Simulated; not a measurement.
In doubt: masses and optical values from hybrid runs of this build are listed as unsure (in some of the runs), which bears on the screening that GW takes from such a start.

CaSnO3 (R-3), computed twice by G0W0.

The structure is trigonal, space group R-3 (No. 148). Conventional cell: a = 5.487 Å, b = 5.487 Å, c = 15.287 Å, α = 90.00°, β = 90.00°, γ = 120.00°. Ca has 6 O at 2.29 to 2.57 Å nearest. Nearest to Sn lie 6 O at 2.01 to 2.06 Å. O has 2 Sn at 2.01 to 2.06 Å and 2 Ca at 2.29 to 2.57 Å nearest. Farther neighbours and most contacts between anions are not listed.

```
Ca Sn O
1.0
     2.74352    1.58397    5.09550
    -2.74352    1.58397    5.09550
     0.00000   -3.16794    5.09550
Ca Sn O
2 2 6
Direct
  0.63300 0.63300 0.63300
  0.36700 0.36700 0.36700
  0.84470 0.84470 0.84470
  0.15530 0.15530 0.15530
  0.80000 0.04000 0.44700
  0.04000 0.44700 0.80000
  0.44700 0.80000 0.04000
  0.20000 0.96000 0.55300
  0.96000 0.55300 0.20000
  0.55300 0.20000 0.96000
```

The cell and positions come from the Crystallography Open Database and are kept as given unless a step says otherwise. PAW set soft_2, made with PBE.

The first (start HSE06, 4×4×4 mesh, 853 empty bands, screening to 200 eV; 1 × NVIDIA H100 80GB HBM3 (shared by 3 runs) with 3 threads of AMD EPYC 7R13 (Zen 3), shared host) gave, on its mesh: starting gap 5.04 eV, G0W0 gap 5.98 eV, RPA ε∞ (mean) 2.93, 4.7 min.

The second changes start from HSE06 to LDA and frequency model from contour deformation to plasmon pole. What does it give?

It gave: starting gap 3.27 eV, G0W0 gap 5.18 eV, RPA ε∞ (mean) 3.65, 4.5 min. The G0W0 gap moves by −0.80 eV, −1.77 eV from the start and +0.97 eV from the correction. Σc changes by +0.58 eV at the valence top and −0.04 eV at the conduction bottom, and Σx − Vxc between them by +1.58 eV.

Limits: not at the basis limit; no spin-orbit coupling.

[Paths, hosts, dates, memory and timing lines, banners, echoed tables and standing remarks are left out of the program output.]

[Logs are printed without paths, hosts, clocks, repeated set-up lines and the standing remarks that a program may print on its own settings, such as how far it seeks lower states.]

[Runs of the session that timed out or met a known fault of the program may be left out.]

[Cells called generated may have been cut or substituted from an entry of the Crystallography Open Database or the Materials Project.]

[Hosts, paths, dates, database ids (printed as entryN), source tags and the programs' standing remarks are cut or masked in the printed files.]
